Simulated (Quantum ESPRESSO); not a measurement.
# SrO (Fm-3m): converging a phonon run, part 4 of 7

Which settings are enough for the phonons of SrO (Fm-3m)?

Quantum ESPRESSO 7.5; DFT LDA, scalar-relativistic, plane waves, GBRV ultrasoft pseudopotentials.

So far. Step 16 (The series together: ecutwfc): The modes lie up to 24.8 cm⁻¹ from the reference run of the series, and 0.28 cm⁻¹ in the run next to it. The relaxed cell has a = 5.066 Å (conventional setting).

The database entry behind the starting cell differs from later determinations by our own check (about 0.5 % short), so it need not match the best structure at ambient conditions.

### 23. Self-consistent run for the response, k mesh 6×6×6

scf.in reads:

```
&control
   calculation = 'scf'
   prefix = 'x'
   outdir = './tmp'
   pseudo_dir = './pseudo'
   tprnfor = .true.
   tstress = .true.
/
&system
   ibrav = 2
   celldm(1) = 9.57258288
   nat = 2
   ntyp = 2
   ecutwfc = 45.0
   ecutrho = 270.0
   occupations = 'fixed'
   nbnd = 10
/
&electrons
   conv_thr = 1.0d-12
   mixing_beta = 0.7
   electron_maxstep = 100
/
ATOMIC_SPECIES
 Sr     87.6200  Sr.upf
 O      15.9990  O.upf
ATOMIC_POSITIONS crystal
 Sr     0.500000000   0.500000000   0.500000000
 O      0.000000000   0.000000000   0.000000000
K_POINTS automatic
 6 6 6 0 0 0
```

On the command line:

```
OMP_NUM_THREADS=1 mpirun -n 4 pw.x -nk 4 -in scf.in > scf.out
```

The log of the run:

```text
[banners, grids, parts of the stress and lines that vanish by symmetry left out]
[banner, memory and clock lines left out]
Program PWSCF v.7.5

[...]
kinetic-energy cutoff     =      45.0000  Ry
     charge density cutoff     =     270.0000  Ry
     scf convergence threshold =      1.0E-12
[...]
Exchange-correlation= SLA  PZ   NOGX NOGC
                           (   1   1   0   0   0   0   0)
[...]
48 Sym. Ops., with inversion, found
[...]
number of k points=    16
[...]
End of self-consistent calculation
[...]
highest occupied, lowest unoccupied level (ev):     8.1428   11.2713
!    total energy              =    -102.77509070 Ry
[...]
convergence has been achieved in  27 iterations
[...]
atom    1 type  1   force =     0.00000000    0.00000000    0.00000000
     atom    2 type  2   force =     0.00000000    0.00000000    0.00000000
     Total force =     0.000000     Total SCF correction =     0.000000
[...]
total   stress  (Ry/bohr**3)                   (kbar)     P=        0.20
[...]
XML data file, charge density, pseudopotentials, collected wavefunctions
```

Elapsed: 3.5 s, on 4 MPI ranks of Arm Neoverse V2, shared host; 14 s of CPU time.

### 24. Response at one wavevector, k mesh 6×6×6

It starts from a fresh copy of the ground state of step 23.

ph.in reads:

```
phonons
&inputph
   prefix = 'x'
   outdir = './tmp'
   fildyn = 's.dyn'
   tr2_ph = 1.0d-18
/
-1.000000000428 0.000000000000 0.000000000000
```

On the command line:

```
OMP_NUM_THREADS=1 mpirun -n 4 ph.x -nk 4 -in ph.in > ph.out
```

The log of the run:

```text
[banners, grids, parts of the stress and lines that vanish by symmetry left out]
[banner, memory and clock lines left out]
Program PHONON v.7.5

[...]
Exchange-correlation= PZ
                           (   1   1   0   0   0   0   0)
[...]
kinetic-energy cutoff     =      45.0000  Ry
     charge density cutoff     =     270.0000  Ry
     Exchange-correlation= PZ
                           (   1   1   0   0   0   0   0)
[...]
48 Sym. Ops., with inversion, found
[...]
number of k points=    60
[...]
End of band structure calculation
[...]
highest occupied, lowest unoccupied level (ev):     8.1428   11.2713
[...]
kinetic-energy cut-off    =      45.0000  Ry
     charge density cut-off    =     270.0000  Ry
     convergence threshold     =      1.0E-18
[...]
Exchange-correlation= PZ
                           (   1   1   0   0   0   0   0)
[...]
End of self-consistent calculation
     Convergence has been achieved
     Representation #   2 mode #   2
[...]
End of self-consistent calculation
     Convergence has been achieved
     Representation #   3 modes #   3   4
[...]
End of self-consistent calculation
     Convergence has been achieved
     Representation #   4 modes #   5   6
[...]
End of self-consistent calculation
     Convergence has been achieved
[...]
q = (   -1.000000000   0.000000000   0.000000000 )
[...]
freq (    1) =       3.775919 [THz] =     125.951111 [cm-1]
     freq (    2) =       3.775919 [THz] =     125.951111 [cm-1]
     freq (    3) =       5.940584 [THz] =     198.156542 [cm-1]
     freq (    4) =       7.315597 [THz] =     244.022035 [cm-1]
     freq (    5) =       7.315597 [THz] =     244.022035 [cm-1]
     freq (    6) =       9.348408 [THz] =     311.829341 [cm-1]
[...]
Mode symmetry, D_4h(4/mmm) point group:
     freq (   1-   2) =        126.0  [cm-1]   --> E_u  X_5' M_5'
     freq (   3-   3) =        198.2  [cm-1]   --> A_2u X_4' M_4'
     freq (   4-   5) =        244.0  [cm-1]   --> E_u  X_5' M_5'
     freq (   6-   6) =        311.8  [cm-1]   --> A_2u X_4' M_4'
```

It took 26 s on 4 MPI ranks; 1.7 min of CPU time.

### 25. Response at one wavevector, k mesh 8×8×8

It starts from a fresh copy of the ground state of step 4.

ph.in is that of step 24.

The log of the run:

```text
[banners, grids, parts of the stress and lines that vanish by symmetry left out]
[banner, memory and clock lines left out]
Program PHONON v.7.5

[...]
Exchange-correlation= PZ
                           (   1   1   0   0   0   0   0)
[...]
kinetic-energy cutoff     =      45.0000  Ry
     charge density cutoff     =     270.0000  Ry
     Exchange-correlation= PZ
                           (   1   1   0   0   0   0   0)
[...]
48 Sym. Ops., with inversion, found
[...]
number of k points=   118
[...]
End of band structure calculation
[...]
highest occupied, lowest unoccupied level (ev):     8.1424   11.2713
[...]
kinetic-energy cut-off    =      45.0000  Ry
     charge density cut-off    =     270.0000  Ry
     convergence threshold     =      1.0E-18
[...]
Exchange-correlation= PZ
                           (   1   1   0   0   0   0   0)
[...]
End of self-consistent calculation
     Convergence has been achieved
     Representation #   2 mode #   2
[...]
End of self-consistent calculation
     Convergence has been achieved
     Representation #   3 modes #   3   4
[...]
End of self-consistent calculation
     Convergence has been achieved
     Representation #   4 modes #   5   6
[...]
End of self-consistent calculation
     Convergence has been achieved
[...]
q = (   -1.000000000   0.000000000   0.000000000 )
[...]
freq (    1) =       3.777489 [THz] =     126.003465 [cm-1]
     freq (    2) =       3.777489 [THz] =     126.003465 [cm-1]
     freq (    3) =       5.941103 [THz] =     198.173861 [cm-1]
     freq (    4) =       7.323754 [THz] =     244.294136 [cm-1]
     freq (    5) =       7.323754 [THz] =     244.294136 [cm-1]
     freq (    6) =       9.351569 [THz] =     311.934774 [cm-1]
[...]
Mode symmetry, D_4h(4/mmm) point group:
     freq (   1-   2) =        126.0  [cm-1]   --> E_u  X_5' M_5'
     freq (   3-   3) =        198.2  [cm-1]   --> A_2u X_4' M_4'
     freq (   4-   5) =        244.3  [cm-1]   --> E_u  X_5' M_5'
     freq (   6-   6) =        311.9  [cm-1]   --> A_2u X_4' M_4'
```

It took 41 s on 4 MPI ranks.

The highest mode lies at 311.9 cm⁻¹, +0.1 from the run before, and the lowest at 126.0 cm⁻¹.

### 26. Self-consistent run for the response, k mesh 12×12×12

Edit scf.in of step 23 so:

```diff
@@ -30,2 +30,2 @@
 K_POINTS automatic
- 6 6 6 0 0 0
+ 12 12 12 0 0 0
```

On the command line:

```
OMP_NUM_THREADS=1 mpirun -n 4 pw.x -nk 4 -in scf.in > scf.out
```

The log of the run:

```text
[banners, grids, parts of the stress and lines that vanish by symmetry left out]
[banner, memory and clock lines left out]
Program PWSCF v.7.5

[...]
kinetic-energy cutoff     =      45.0000  Ry
     charge density cutoff     =     270.0000  Ry
     scf convergence threshold =      1.0E-12
[...]
Exchange-correlation= SLA  PZ   NOGX NOGC
                           (   1   1   0   0   0   0   0)
[...]
48 Sym. Ops., with inversion, found
[...]
number of k points=    72
[...]
End of self-consistent calculation
[...]
highest occupied, lowest unoccupied level (ev):     8.1424   11.2713
!    total energy              =    -102.77510140 Ry
[...]
convergence has been achieved in  23 iterations
[...]
atom    1 type  1   force =     0.00000000    0.00000000    0.00000000
     atom    2 type  2   force =    -0.00000000   -0.00000000    0.00000000
     Total force =     0.000000     Total SCF correction =     0.000000
[...]
total   stress  (Ry/bohr**3)                   (kbar)     P=        0.19
[...]
XML data file, charge density, pseudopotentials, collected wavefunctions
```

Run time: 7.8 s. Hardware: 4 MPI ranks; 31 s of CPU time.

### 27. Response at one wavevector, k mesh 12×12×12

It starts from a fresh copy of the ground state of step 26.

ph.in is that of step 25.

On the command line:

```
OMP_NUM_THREADS=1 mpirun -n 4 ph.x -nk 4 -in ph.in > ph.out
```

The log of the run:

```text
[banners, grids, parts of the stress and lines that vanish by symmetry left out]
[banner, memory and clock lines left out]
Program PHONON v.7.5

[...]
Exchange-correlation= PZ
                           (   1   1   0   0   0   0   0)
[...]
kinetic-energy cutoff     =      45.0000  Ry
     charge density cutoff     =     270.0000  Ry
     Exchange-correlation= PZ
                           (   1   1   0   0   0   0   0)
[...]
48 Sym. Ops., with inversion, found
[...]
number of k points=   326
[...]
End of band structure calculation
[...]
highest occupied, lowest unoccupied level (ev):     8.1424   11.2713
[...]
kinetic-energy cut-off    =      45.0000  Ry
     charge density cut-off    =     270.0000  Ry
     convergence threshold     =      1.0E-18
[...]
Exchange-correlation= PZ
                           (   1   1   0   0   0   0   0)
[...]
End of self-consistent calculation
     Convergence has been achieved
     Representation #   2 mode #   2
[...]
End of self-consistent calculation
     Convergence has been achieved
     Representation #   3 modes #   3   4
[...]
End of self-consistent calculation
     Convergence has been achieved
     Representation #   4 modes #   5   6
[...]
End of self-consistent calculation
     Convergence has been achieved
[...]
q = (   -1.000000000   0.000000000   0.000000000 )
[...]
freq (    1) =       3.777500 [THz] =     126.003825 [cm-1]
     freq (    2) =       3.777500 [THz] =     126.003825 [cm-1]
     freq (    3) =       5.941098 [THz] =     198.173703 [cm-1]
     freq (    4) =       7.323907 [THz] =     244.299253 [cm-1]
     freq (    5) =       7.323907 [THz] =     244.299253 [cm-1]
     freq (    6) =       9.351445 [THz] =     311.930643 [cm-1]
[...]
Mode symmetry, D_4h(4/mmm) point group:
     freq (   1-   2) =        126.0  [cm-1]   --> E_u  X_5' M_5'
     freq (   3-   3) =        198.2  [cm-1]   --> A_2u X_4' M_4'
     freq (   4-   5) =        244.3  [cm-1]   --> E_u  X_5' M_5'
     freq (   6-   6) =        311.9  [cm-1]   --> A_2u X_4' M_4'
```

It took 1.7 min on 4 MPI ranks; 6.9 min of CPU time.

The highest mode lies at 311.9 cm⁻¹, +0.0 from the run before, and the lowest at 126.0 cm⁻¹.

### 28. The series together: k divisions

No sum rule. Series, by row:

| k divisions (longest) | mode 1 (cm⁻¹) | mode 2 (cm⁻¹) | mode 3 (cm⁻¹) | mode 4 (cm⁻¹) | mode 5 (cm⁻¹) | mode 6 (cm⁻¹) | pressure (GPa) | CPU time (s) |
| --- | --- | --- | --- | --- | --- | --- | --- | --- |
| 2 | -174.5 | -174.5 | 96.43 | 96.43 | 177.9 | 207.5 | 0.43 | 32.8 |
| 3 | 129.8 | 129.8 | 201.9 | 227.2 | 227.2 | 311.3 | 0.21 | 53.1 |
| 4 | 125 | 125 | 197.8 | 239.6 | 239.6 | 310.3 | 0.05 | 71.1 |
| 6 | 126 | 126 | 198.2 | 244 | 244 | 311.8 | 0.02 | 115.5 |
| 8 | 126 | 126 | 198.2 | 244.3 | 244.3 | 311.9 | 0.02 | 183.1 |
| 12 | 126 | 126 | 198.2 | 244.3 | 244.3 | 311.9 | 0.02 | 446.2 |

Shifts of the modes along the series. Table of frequency less that of the tightest run by k divisions:

| k divisions | mode 1 (cm⁻¹) | mode 3 (cm⁻¹) | mode 4 (cm⁻¹) | mode 5 (cm⁻¹) | mode 6 (cm⁻¹) |
| --- | --- | --- | --- | --- | --- |
| 2.00 | -301 | -102 | -148 | -66.4 | -104 |
| 3.00 | 3.79 | 3.74 | -17.1 | -17.1 | -0.66 |
| 4.00 | -0.96 | -0.33 | -4.69 | -4.69 | -1.65 |
| 6.00 | -0.05 | -0.01 | -0.28 | -0.28 | -0.1 |
| 8.00 | 0 | 0 | -0.01 | -0.01 | 0 |
| 12.00 | 0 | 0 | 0 | 0 | 0 |

The modes lie up to 300.5 cm⁻¹ from the reference run of the series, and 0.01 cm⁻¹ in the run next to it.

### 29. Ground state, ecutrho 180 Ry

Edit scf.in of step 26 so:

```diff
@@ -14,3 +14,2 @@
    ecutwfc = 45.0
-   ecutrho = 270.0
    occupations = 'fixed'
@@ -30,2 +29,2 @@
 K_POINTS automatic
- 12 12 12 0 0 0
+ 8 8 8 0 0 0
```

On the command line:

```
OMP_NUM_THREADS=1 mpirun -n 4 pw.x -nk 4 -in scf.in > scf.out
```

The log of the run:

```text
[banners, grids, parts of the stress and lines that vanish by symmetry left out]
[banner, memory and clock lines left out]
Program PWSCF v.7.5

[...]
kinetic-energy cutoff     =      45.0000  Ry
     charge density cutoff     =     180.0000  Ry
     scf convergence threshold =      1.0E-12
[...]
Exchange-correlation= SLA  PZ   NOGX NOGC
                           (   1   1   0   0   0   0   0)
[...]
48 Sym. Ops., with inversion, found
[...]
number of k points=    29
[...]
End of self-consistent calculation
[...]
highest occupied, lowest unoccupied level (ev):     8.1424   11.2713
!    total energy              =    -102.77509246 Ry
[...]
convergence has been achieved in  33 iterations
[...]
atom    1 type  1   force =    -0.00000000   -0.00000000    0.00000000
     atom    2 type  2   force =     0.00000000    0.00000000   -0.00000000
     Total force =     0.000000     Total SCF correction =     0.000000
[...]
total   stress  (Ry/bohr**3)                   (kbar)     P=        0.18
[...]
XML data file, charge density, pseudopotentials, collected wavefunctions
```

It took 5 s on 4 MPI ranks.

### 30. Response at one wavevector, ecutrho 180 Ry

The density cutoff sets the real-space grid. Four times the wave cutoff is exact for the density of norm-conserving files; finer grids help exchange and correlation, core corrections and augmentation charges.

It starts from a fresh copy of the ground state of step 29.

ph.in is that of step 27.

On the command line:

```
OMP_NUM_THREADS=1 mpirun -n 4 ph.x -nk 4 -in ph.in > ph.out
```

The log of the run:

```text
[banners, grids, parts of the stress and lines that vanish by symmetry left out]
[banner, memory and clock lines left out]
Program PHONON v.7.5

[...]
Exchange-correlation= PZ
                           (   1   1   0   0   0   0   0)
[...]
kinetic-energy cutoff     =      45.0000  Ry
     charge density cutoff     =     180.0000  Ry
     Exchange-correlation= PZ
                           (   1   1   0   0   0   0   0)
[...]
48 Sym. Ops., with inversion, found
[...]
number of k points=   118
[...]
End of band structure calculation
[...]
highest occupied, lowest unoccupied level (ev):     8.1424   11.2713
[...]
kinetic-energy cut-off    =      45.0000  Ry
     charge density cut-off    =     180.0000  Ry
     convergence threshold     =      1.0E-18
[...]
Exchange-correlation= PZ
                           (   1   1   0   0   0   0   0)
[...]
End of self-consistent calculation
     Convergence has been achieved
     Representation #   2 mode #   2
[...]
End of self-consistent calculation
     Convergence has been achieved
     Representation #   3 modes #   3   4
[...]
End of self-consistent calculation
     Convergence has been achieved
     Representation #   4 modes #   5   6
[...]
End of self-consistent calculation
     Convergence has been achieved
[...]
q = (   -1.000000000   0.000000000   0.000000000 )
[...]
freq (    1) =       3.777045 [THz] =     125.988675 [cm-1]
     freq (    2) =       3.777045 [THz] =     125.988675 [cm-1]
     freq (    3) =       5.942478 [THz] =     198.219714 [cm-1]
     freq (    4) =       7.309746 [THz] =     243.826872 [cm-1]
     freq (    5) =       7.309746 [THz] =     243.826872 [cm-1]
     freq (    6) =       9.342912 [THz] =     311.645984 [cm-1]
[...]
Mode symmetry, D_4h(4/mmm) point group:
     freq (   1-   2) =        126.0  [cm-1]   --> E_u  X_5' M_5'
     freq (   3-   3) =        198.2  [cm-1]   --> A_2u X_4' M_4'
     freq (   4-   5) =        243.8  [cm-1]   --> E_u  X_5' M_5'
     freq (   6-   6) =        311.6  [cm-1]   --> A_2u X_4' M_4'
```

Elapsed: 39 s, on 4 MPI ranks; 2.6 min of CPU time.

The highest mode lies at 311.6 cm⁻¹, and the lowest at 126.0 cm⁻¹.

### 31. Ground state, ecutrho 270 Ry

Edit scf.in of step 29 so:

```diff
@@ -14,2 +14,3 @@
    ecutwfc = 45.0
+   ecutrho = 270.0
    occupations = 'fixed'
```

On the command line:

```
OMP_NUM_THREADS=1 mpirun -n 4 pw.x -nk 4 -in scf.in > scf.out
```

The log of the run:

```text
[banners, grids, parts of the stress and lines that vanish by symmetry left out]
[banner, memory and clock lines left out]
Program PWSCF v.7.5

[...]
kinetic-energy cutoff     =      45.0000  Ry
     charge density cutoff     =     270.0000  Ry
     scf convergence threshold =      1.0E-12
[...]
Exchange-correlation= SLA  PZ   NOGX NOGC
                           (   1   1   0   0   0   0   0)
[...]
48 Sym. Ops., with inversion, found
[...]
number of k points=    29
[...]
End of self-consistent calculation
[...]
highest occupied, lowest unoccupied level (ev):     8.1424   11.2713
!    total energy              =    -102.77510117 Ry
[...]
convergence has been achieved in  25 iterations
[...]
atom    1 type  1   force =     0.00000000    0.00000000   -0.00000000
     atom    2 type  2   force =     0.00000000    0.00000000    0.00000000
     Total force =     0.000000     Total SCF correction =     0.000000
[...]
total   stress  (Ry/bohr**3)                   (kbar)     P=        0.19
[...]
XML data file, charge density, pseudopotentials, collected wavefunctions
```

The job ended after 4.7 s (4 MPI ranks).

### 32. Response at one wavevector, ecutrho 270 Ry

It starts from a fresh copy of the ground state of step 31.

ph.in is that of step 30.

On the command line:

```
OMP_NUM_THREADS=1 mpirun -n 4 ph.x -nk 4 -in ph.in > ph.out
```

The log of the run:

```text
[banners, grids, parts of the stress and lines that vanish by symmetry left out]
[banner, memory and clock lines left out]
Program PHONON v.7.5

[...]
Exchange-correlation= PZ
                           (   1   1   0   0   0   0   0)
[...]
kinetic-energy cutoff     =      45.0000  Ry
     charge density cutoff     =     270.0000  Ry
     Exchange-correlation= PZ
                           (   1   1   0   0   0   0   0)
[...]
48 Sym. Ops., with inversion, found
[...]
number of k points=   118
[...]
End of band structure calculation
[...]
highest occupied, lowest unoccupied level (ev):     8.1424   11.2713
[...]
kinetic-energy cut-off    =      45.0000  Ry
     charge density cut-off    =     270.0000  Ry
     convergence threshold     =      1.0E-18
[...]
Exchange-correlation= PZ
                           (   1   1   0   0   0   0   0)
[...]
End of self-consistent calculation
     Convergence has been achieved
     Representation #   2 mode #   2
[...]
End of self-consistent calculation
     Convergence has been achieved
     Representation #   3 modes #   3   4
[...]
End of self-consistent calculation
     Convergence has been achieved
     Representation #   4 modes #   5   6
[...]
End of self-consistent calculation
     Convergence has been achieved
[...]
q = (   -1.000000000   0.000000000   0.000000000 )
[...]
freq (    1) =       3.777489 [THz] =     126.003465 [cm-1]
     freq (    2) =       3.777489 [THz] =     126.003465 [cm-1]
     freq (    3) =       5.941103 [THz] =     198.173861 [cm-1]
     freq (    4) =       7.323754 [THz] =     244.294136 [cm-1]
     freq (    5) =       7.323754 [THz] =     244.294136 [cm-1]
     freq (    6) =       9.351569 [THz] =     311.934774 [cm-1]
[...]
Mode symmetry, D_4h(4/mmm) point group:
     freq (   1-   2) =        126.0  [cm-1]   --> E_u  X_5' M_5'
     freq (   3-   3) =        198.2  [cm-1]   --> A_2u X_4' M_4'
     freq (   4-   5) =        244.3  [cm-1]   --> E_u  X_5' M_5'
     freq (   6-   6) =        311.9  [cm-1]   --> A_2u X_4' M_4'
```

It took 41 s on 4 MPI ranks; 2.7 min of CPU time.

The highest mode lies at 311.9 cm⁻¹, +0.3 from the run before, and the lowest at 126.0 cm⁻¹.

### 33. Ground state, ecutrho 360 Ry

Edit scf.in of step 31 so:

```diff
@@ -14,3 +14,3 @@
    ecutwfc = 45.0
-   ecutrho = 270.0
+   ecutrho = 360.0
    occupations = 'fixed'
```

On the command line:

```
OMP_NUM_THREADS=1 mpirun -n 4 pw.x -nk 4 -in scf.in > scf.out
```

The log of the run:

```text
[banners, grids, parts of the stress and lines that vanish by symmetry left out]
[banner, memory and clock lines left out]
Program PWSCF v.7.5

[...]
kinetic-energy cutoff     =      45.0000  Ry
     charge density cutoff     =     360.0000  Ry
     scf convergence threshold =      1.0E-12
[...]
Exchange-correlation= SLA  PZ   NOGX NOGC
                           (   1   1   0   0   0   0   0)
[...]
48 Sym. Ops., with inversion, found
[...]
number of k points=    29
[...]
End of self-consistent calculation
[...]
highest occupied, lowest unoccupied level (ev):     8.1424   11.2713
!    total energy              =    -102.77509385 Ry
[...]
convergence has been achieved in  27 iterations
[...]
atom    1 type  1   force =     0.00000000    0.00000000    0.00000000
     atom    2 type  2   force =     0.00000000    0.00000000    0.00000000
     Total force =     0.000000     Total SCF correction =     0.000000
[...]
total   stress  (Ry/bohr**3)                   (kbar)     P=        0.18
[...]
XML data file, charge density, pseudopotentials, collected wavefunctions
```

The job ended after 5.4 s (4 MPI ranks; 21 s of CPU time).

(Continued in part 5 of 7.)

[Host names and launcher messages were left out of these logs when they were recorded.]

[Logs are printed without paths, hosts, clocks, repeated set-up lines and the standing remarks that a program may print on its own settings, such as how far it seeks lower states.]

[Hosts, paths, dates, database ids (printed as entryN), source tags and the programs' standing remarks are cut or masked in the printed files.]
